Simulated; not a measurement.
## AlCo (Pm-3m): optical mode 1 T1u, singlet against strain, fitted and tested on a withheld row

System: AlCo (Pm-3m), 1 Al and 1 Co in the cell. From the study “AlCo (Pm-3m) under biaxial strain in the (001) plane”.

Method: DFT LDA, scalar-relativistic, plane waves, PAW; PAW set soft_1. Settings shared by all rows: cutoff 420 eV. These are harmonic frequencies at zero temperature: anharmonic shifts, linewidths and thermal expansion are left out. The runs are without spin polarisation, although Co often carries a moment. The PAW files were made for PBE; the program adapts parts of them to the functional of the run, but their partial waves stay those of PBE, an approximation that was not tested in this session. Only the zone centre was solved, so an instability at another wavevector cannot show here.

Optical modes are counted from below at rest and tracked from member to member by their patterns, and modes that stay within 0.3 cm⁻¹ of each other stand once; labels, where given, are those at rest; the edges not held and the atoms are relaxed in each cell; all runs use 16×16×16 k points and Methfessel-Paxton smearing of 0.2 eV.

Computed values, one withheld:

| strain (%) | optical mode 1 T1u, singlet (cm⁻¹) |
| --- | --- |
| -4 | 371.00 |
| -3 | 365.41 |
| -2 | 359.40 |
| -1 | ? |
| 0 | 345.87 |
| 1 | 337.89 |
| 2 | 329.68 |
| 3 | 321.48 |
| 4 | 313.34 |

Q: What optical mode 1 T1u, singlet should the row at strain = -1 % hold? Fit a suitable law to the other rows.

**Law.** A mode that keeps its pattern shifts smoothly with strain, linearly at first; a cubic holds the slope and its change. In symbols, ω = c0 + c1 x + c2 x² + c3 x³, x in %, with optical mode 1 T1u, singlet in cm⁻¹.

**Fit.** Least squares on 8 rows gives c0 = 345.556, c1 = -7.4872, c2 = -0.21876 and c3 = 0.017575.

| strain (%) | computed | fit | computed − fit |
| --- | --- | --- | --- |
| -4 | 371.00 | 370.880 | 0.120 |
| -3 | 365.41 | 365.574 | -0.164 |
| -2 | 359.40 | 359.515 | -0.115 |
| 0 | 345.87 | 345.556 | 0.314 |
| 1 | 337.89 | 337.868 | 0.022 |
| 2 | 329.68 | 329.847 | -0.167 |
| 3 | 321.48 | 321.600 | -0.120 |
| 4 | 313.34 | 313.232 | 0.108 |

At zero strain the mode shifts by -7.49 cm⁻¹, or -2.17 %, for each percent of strain.

**Prediction.** At strain = -1 % the law predicts 352.807 cm⁻¹. The computed value is 352.98 cm⁻¹, 0.173 above the prediction (under 0.1 % of it). The row lies between fitted rows, so this is an interpolation. The miss is about equal to the rms residual of the fit, 0.161.

Measured cost of this study's runs, whether or not they are used above (LDA, AlCo, 2 atoms, cutoff 420 eV), all on 4 threads of AMD EPYC (Zen 3), shared host:

| run | k-mesh | runs | wall time |
| --- | --- | --- | --- |
| cell relaxation | 14×14×14 | 1 | 10 s |
| cell relaxation | 16×16×16 | 9 | 14 to 69 s each |
| DFPT phonons | 16×16×16 | 9 | 34 s to 1.9 min each |

[Hosts, paths, dates, database ids (printed as entryN), source tags and the programs' standing remarks are cut or masked in the printed files.]
